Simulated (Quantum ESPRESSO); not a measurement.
## InP (F-43m): Raman and infrared activity

Wanted: vibrational spectra of InP (F-43m) from linear and non-linear response.

Method: DFT LDA, scalar-relativistic, plane waves, PseudoDojo norm-conserving pseudopotentials, in Quantum ESPRESSO 8.0 development, patched.

The experiments to compare with:

For InP, zinc blende (bulk InP reference crystal), “Universal growth of ultra-thin III–V semiconductor single crystals” (2020, pmc:7414113) gives, by Raman, 532 nm excitation: Raman mode (TO, bulk) 306 cm⁻¹ [bulk reference spectrum shown in the supplement; assignment to TO implied by order].

The database entry behind the starting cell differs from later determinations by our own check (0.1 to 0.3 % short, probably kX units), so it need not match the best structure at ambient conditions.

**1. Starting point**

The structure is cubic, space group F-43m (No. 216). The conventional cell has a = 5.861 Å, b = 5.861 Å, c = 5.861 Å, α = 90.00°, β = 90.00°, γ = 90.00°. In has 4 P at 2.54 Å nearest. Nearest to P lie 4 In at 2.54 Å. Farther neighbours are not listed.

**2. A first look**

A cheap run with smearing and empty bands tells whether the crystal has a gap, which decides between fixed occupations and smearing later on.

probe.in

```
&CONTROL
  calculation = 'scf'
  prefix      = 'x'
  outdir      = './tmp'
  pseudo_dir  = './pseudo'
  tprnfor     = .true.
  tstress     = .true.
  verbosity   = 'high'
/
&SYSTEM
  ibrav       = 0
  nat         = 2
  ntyp        = 2
  ecutwfc     = 70.0
  occupations = 'smearing'
  smearing    = 'gaussian'
  degauss     = 0.01
/
&ELECTRONS
  conv_thr         = 1.0d-07
  mixing_beta      = 0.7
  electron_maxstep = 100
/
ATOMIC_SPECIES
 In    114.8180  In.upf
 P      30.9738  P.upf
CELL_PARAMETERS angstrom
    -2.930500000    0.000000000    2.930500000
     0.000000000    2.930500000    2.930500000
    -2.930500000    2.930500000    0.000000000
ATOMIC_POSITIONS crystal
 In     0.000000000   0.000000000   0.000000000
 P      0.250000000   0.250000000   0.250000000
K_POINTS automatic
 6 6 6 0 0 0
```

Run with:

```console
$ OMP_NUM_THREADS=1 mpirun -n 4 pw.x -nk 4 -in probe.in > probe.out
```

The log of the run:

```text
[banners, grids, parts of the stress and lines that vanish by symmetry left out]
Program PWSCF v.8.0dev
     Message from routine setup:
     using ibrav=0 with symmetry is DISCOURAGED, use correct ibrav instead
[...]
kinetic-energy cutoff     =      70.0000  Ry
     charge density cutoff     =     280.0000  Ry
     scf convergence threshold =      1.0E-07
[...]
Exchange-correlation= SLA-PW-NOGX-NOGC
                           (   1   4   0   0   0   0   0)
[...]
24 Sym. Ops. (no inversion) found
[...]
(     0          1          0      )
                  (     0          0          1      )
[...]
(  0.0000000  1.0000000  0.0000000 )
                  (  0.0000000  0.0000000  1.0000000 )
[...]
(     1          0         -1      )
                  (     0          0         -1      )
[...]
(  0.0000000  1.0000000  0.0000000 )
[...]
(    -1          0          1      )
                  (    -1          0          0      )
[...]
(  0.0000000  0.0000000  1.0000000 )
                  (  0.0000000 -1.0000000  0.0000000 )
[...]
number of k points=    16  Gaussian smearing, width (Ry)=  0.0100
[...]
End of self-consistent calculation
[...]
the Fermi energy is     7.1494 ev
!    total energy              =    -146.43743372 Ry
[...]
convergence has been achieved in   6 iterations
[...]
atom    1 type  1   force =     0.00000000    0.00000000    0.00000000
     atom    2 type  2   force =     0.00000000    0.00000000   -0.00000000
[...]
Total force =     0.000000     Total SCF correction =     0.000000
[...]
total   stress  (Ry/bohr**3)                   (kbar)     P=      -13.93
[...]
XML data file, charge density, pseudopotentials, collected wavefunctions

   JOB DONE.
```

The job ended after 6.2 s (4 MPI ranks of Intel Xeon at 2.70GHz, shared host; 23 s of CPU time).

Read from the output:

| Property | Result |
| --- | --- |
| volume per atom | 25.17 Å³ |
| pressure | -1.393 GPa |
| gap on the k-mesh | 0.4830 eV |

A gap of 0.48 eV opens on this mesh, so the crystal is taken as an insulator; the start stands at -1.4 GPa.

**3. Relaxing the cell and atoms**

The relaxation runs at a cutoff a fifth above that of the response, since stress converges more slowly with the basis than frequencies do. Forces and stress are brought to rest with tight thresholds.

relax.in

```
&CONTROL
  calculation   = 'vc-relax'
  prefix        = 'x'
  outdir        = './tmp'
  pseudo_dir    = './pseudo'
  tprnfor       = .true.
  tstress       = .true.
  forc_conv_thr = 2.0d-05
  etot_conv_thr = 1.0d-07
  nstep         = 40
/
&SYSTEM
  ibrav       = 0
  nat         = 2
  ntyp        = 2
  ecutwfc     = 84
  occupations = 'fixed'
  nbnd        = 11
/
&ELECTRONS
  conv_thr         = 1.0d-11
  mixing_beta      = 0.7
  electron_maxstep = 100
/
&IONS
/
&CELL
  press_conv_thr = 0.2
/
ATOMIC_SPECIES
 In    114.8180  In.upf
 P      30.9738  P.upf
CELL_PARAMETERS angstrom
    -2.930500000    0.000000000    2.930500000
     0.000000000    2.930500000    2.930500000
    -2.930500000    2.930500000    0.000000000
ATOMIC_POSITIONS crystal
 In     0.000000000   0.000000000   0.000000000
 P      0.250000000   0.250000000   0.250000000
K_POINTS automatic
 10 10 10 0 0 0
```

Run with:

```console
$ OMP_NUM_THREADS=1 mpirun -n 4 pw.x -nk 4 -in relax.in > relax.out
```

The log of the run:

```text
[banners, grids, parts of the stress and lines that vanish by symmetry left out]
[banner, memory and clock lines left out]
Program PWSCF v.8.0dev

[...]
kinetic-energy cutoff     =      84.0000  Ry
     charge density cutoff     =     336.0000  Ry
     scf convergence threshold =      1.0E-11
[...]
energy convergence thresh.=      1.0E-07
     force convergence thresh. =      2.0E-05
     press convergence thresh. =      2.0E-01
     Exchange-correlation= SLA-PW-NOGX-NOGC
                           (   1   4   0   0   0   0   0)
[...]
24 Sym. Ops. (no inversion) found
[...]
number of k points=    47
[...]
c_bands: 2 eigenvalues not converged on the other pools
[...]
End of self-consistent calculation
[...]
highest occupied, lowest unoccupied level (ev):     6.8815    7.3682
!    total energy              =    -146.43854407 Ry
[...]
convergence has been achieved in  11 iterations
[...]
atom    1 type  1   force =     0.00000000   -0.00000000   -0.00000000
     atom    2 type  2   force =    -0.00000000    0.00000000    0.00000000
     Total force =     0.000000     Total SCF correction =     0.000000
[...]
total   stress  (Ry/bohr**3)                   (kbar)     P=      -13.41
[...]
number of bfgs steps    =   0
[...]
CELL_PARAMETERS (angstrom)
[...]
ATOMIC_POSITIONS (crystal)
In              -0.0000000000       -0.0000000000        0.0000000000
P                0.2500000000        0.2500000000        0.2500000000
[...]
New effective cutoffs (rho, wfc):  337.52   84.38
[...]
End of self-consistent calculation
[...]
highest occupied, lowest unoccupied level (ev):     6.9697    7.4940
!    total energy              =    -146.43871996 Ry
[...]
convergence has been achieved in   7 iterations
[...]
atom    1 type  1   force =    -0.00000000    0.00000000   -0.00000000
     atom    2 type  2   force =     0.00000000    0.00000000    0.00000000
     Total force =     0.000000     Total SCF correction =     0.000000
[...]
total   stress  (Ry/bohr**3)                   (kbar)     P=       -8.89
[...]
number of bfgs steps    =   1
[...]
CELL_PARAMETERS (angstrom)
[...]
ATOMIC_POSITIONS (crystal)
In              -0.0000000000       -0.0000000000        0.0000000000
P                0.2500000000        0.2500000000        0.2500000000
[...]
New effective cutoffs (rho, wfc):  339.85   84.96
[...]
End of self-consistent calculation
[...]
highest occupied, lowest unoccupied level (ev):     7.1038    7.6845
!    total energy              =    -146.43884637 Ry
[...]
convergence has been achieved in   8 iterations
[...]
atom    1 type  1   force =    -0.00000000    0.00000000   -0.00000000
     atom    2 type  2   force =     0.00000000   -0.00000000    0.00000000
     Total force =     0.000000     Total SCF correction =     0.000000
[...]
total   stress  (Ry/bohr**3)                   (kbar)     P=       -1.80
[...]
number of bfgs steps    =   2
[...]
CELL_PARAMETERS (angstrom)
[...]
ATOMIC_POSITIONS (crystal)
[...]
New effective cutoffs (rho, wfc):  340.44   85.11
[...]
End of self-consistent calculation
[...]
highest occupied, lowest unoccupied level (ev):     7.1379    7.7329
!    total energy              =    -146.43885158 Ry
[...]
convergence has been achieved in   7 iterations
[...]
atom    1 type  1   force =     0.00000000    0.00000000   -0.00000000
     atom    2 type  2   force =     0.00000000   -0.00000000    0.00000000
     Total force =     0.000000     Total SCF correction =     0.000000
[...]
total   stress  (Ry/bohr**3)                   (kbar)     P=        0.04
[...]
number of bfgs steps    =   3
[...]
small trust_radius: resetting bfgs history
[...]
CELL_PARAMETERS (angstrom)
[...]
ATOMIC_POSITIONS (crystal)
[...]
New effective cutoffs (rho, wfc):  340.43   85.11
[...]
End of self-consistent calculation
[...]
highest occupied, lowest unoccupied level (ev):     7.1376    7.7325
!    total energy              =    -146.43885158 Ry
[...]
convergence has been achieved in   3 iterations
[...]
atom    1 type  1   force =     0.00000000    0.00000000    0.00000000
     atom    2 type  2   force =     0.00000000    0.00000000    0.00000000
     Total force =     0.000000     Total SCF correction =     0.000000
[...]
total   stress  (Ry/bohr**3)                   (kbar)     P=        0.03
[...]
bfgs converged in   5 scf cycles and   4 bfgs steps
[...]
End of BFGS Geometry Optimization
     Final enthalpy           =    -146.4388515834 Ry
     File ./tmp/x.bfgs deleted, as requested
[...]
CELL_PARAMETERS (angstrom)
[...]
ATOMIC_POSITIONS (crystal)
In              -0.0000000000       -0.0000000000        0.0000000000
P                0.2500000000        0.2500000000        0.2500000000
[...]
Final scf calculation at the relaxed structure.
[...]
kinetic-energy cutoff     =      84.0000  Ry
     charge density cutoff     =     336.0000  Ry
     scf convergence threshold =      1.0E-13
[...]
press convergence thresh. =      2.0E-01
     Exchange-correlation= SLA-PW-NOGX-NOGC
                           (   1   4   0   0   0   0   0)
[...]
24 Sym. Ops. (no inversion) found
[...]
number of k points=    47
[...]
c_bands: 2 eigenvalues not converged on the other pools
[...]
End of self-consistent calculation
[...]
highest occupied, lowest unoccupied level (ev):     7.1376    7.7325
!    total energy              =    -146.43885035 Ry
[...]
convergence has been achieved in  12 iterations
[...]
atom    1 type  1   force =    -0.00000000    0.00000000   -0.00000000
     atom    2 type  2   force =     0.00000000   -0.00000000    0.00000000
     Total force =     0.000000     Total SCF correction =     0.000000
[...]
total   stress  (Ry/bohr**3)                   (kbar)     P=        0.02
[...]
XML data file, charge density, pseudopotentials, collected wavefunctions
```

The job ended after 74 s (4 MPI ranks).

Step by step:

| step | energy less that of the first step (eV) | largest force (eV/Å) | pressure (GPa) | volume (Å³) |
| --- | --- | --- | --- | --- |
| 1 | 0.0000 | 0.0000 | -1.34 | 50.33 |
| 2 | -0.0024 | 0.0000 | -0.89 | 49.99 |
| 3 | -0.0041 | 0.0000 | -0.18 | 49.48 |
| 4 | -0.0042 | 0.0000 | 0.00 | 49.35 |
| 5 | -0.0042 | 0.0000 | 0.00 | 49.35 |
| 6 | -0.0042 | 0.0000 | 0.00 | 49.35 |

| conventional cell, symmetrised | before | after | change |
| --- | --- | --- | --- |
| a (Å) | 5.861 | 5.823 | -0.7 % |
| b (Å) | 5.861 | 5.823 | -0.7 % |
| c (Å) | 5.861 | 5.823 | -0.7 % |
| volume (Å³/atom) | 25.17 | 24.68 | -2.0 % |

The relaxed structure:

```
CELL_PARAMETERS angstrom
-2.91129 0.00000 2.91129
0.00000 2.91129 2.91129
-2.91129 2.91129 0.00000
ATOMIC_POSITIONS crystal
In 0.00000 0.00000 0.00000
P 0.25000 0.25000 0.25000
```

The last row of the table of steps is pw.x's closing run on a basis chosen anew for the final cell, so its energy can jump.

This step gave:

* volume per atom: 24.68 Å³
* pressure: 0.002 GPa
* gap on the k-mesh: 0.5949 eV

The volume changes by -2.0 % from the cell with which this run began.

**4. Ground state**

The response is built on this ground state, so it is converged far tighter than an energy would need. With a gap, occupations are fixed, which also allows the response to an electric field.

scf.in

```
&CONTROL
  calculation = 'scf'
  prefix      = 'x'
  outdir      = './tmp'
  pseudo_dir  = './pseudo'
  tprnfor     = .true.
  tstress     = .true.
/
&SYSTEM
  ibrav       = 0
  nat         = 2
  ntyp        = 2
  ecutwfc     = 70.0
  occupations = 'fixed'
  nbnd        = 11
/
&ELECTRONS
  conv_thr         = 1.0d-12
  mixing_beta      = 0.7
  electron_maxstep = 100
/
ATOMIC_SPECIES
 In    114.8180  In.upf
 P      30.9738  P.upf
CELL_PARAMETERS angstrom
    -2.911293196    0.000000000    2.911293196
     0.000000000    2.911293196    2.911293196
    -2.911293196    2.911293196    0.000000000
ATOMIC_POSITIONS crystal
 In     0.000000000   0.000000000   0.000000000
 P      0.250000000   0.250000000   0.250000000
K_POINTS automatic
 12 12 12 0 0 0
```

Run with:

```console
$ OMP_NUM_THREADS=1 mpirun -n 4 pw.x -nk 4 -in scf.in > scf.out
```

The log of the run:

```text
[banners, grids, parts of the stress and lines that vanish by symmetry left out]
[banner, memory and clock lines left out]
Program PWSCF v.8.0dev

[...]
kinetic-energy cutoff     =      70.0000  Ry
     charge density cutoff     =     280.0000  Ry
     scf convergence threshold =      1.0E-12
[...]
Exchange-correlation= SLA-PW-NOGX-NOGC
                           (   1   4   0   0   0   0   0)
[...]
24 Sym. Ops. (no inversion) found
[...]
number of k points=    72
[...]
c_bands:  1 eigenvalues not converged
[...]
End of self-consistent calculation
[...]
highest occupied, lowest unoccupied level (ev):     7.1373    7.7324
!    total energy              =    -146.43884934 Ry
[...]
convergence has been achieved in  11 iterations
[...]
atom    1 type  1   force =     0.00000000    0.00000000    0.00000000
     atom    2 type  2   force =     0.00000000    0.00000000    0.00000000
     Total force =     0.000000     Total SCF correction =     0.000000
[...]
total   stress  (Ry/bohr**3)                   (kbar)     P=        0.03
[...]
XML data file, charge density, pseudopotentials, collected wavefunctions
```

Elapsed: 24 s, on 4 MPI ranks; 96 s of CPU time.

Read from the output:

| Quantity | Value |
| --- | --- |
| pressure | 0.003000 GPa |
| gap on the k-mesh | 0.5951 eV |

The cell stands at 0.0030 GPa, close enough for phonons.

(Part 1 of 3 ends here.)

[Host names and launcher messages were left out of these logs when they were recorded.]

[Logs are printed without paths, hosts, clocks, repeated set-up lines and the standing remarks that a program may print on its own settings, such as how far it seeks lower states.]

[Hosts, paths, dates, database ids (printed as entryN), source tags and the programs' standing remarks are cut or masked in the printed files.]
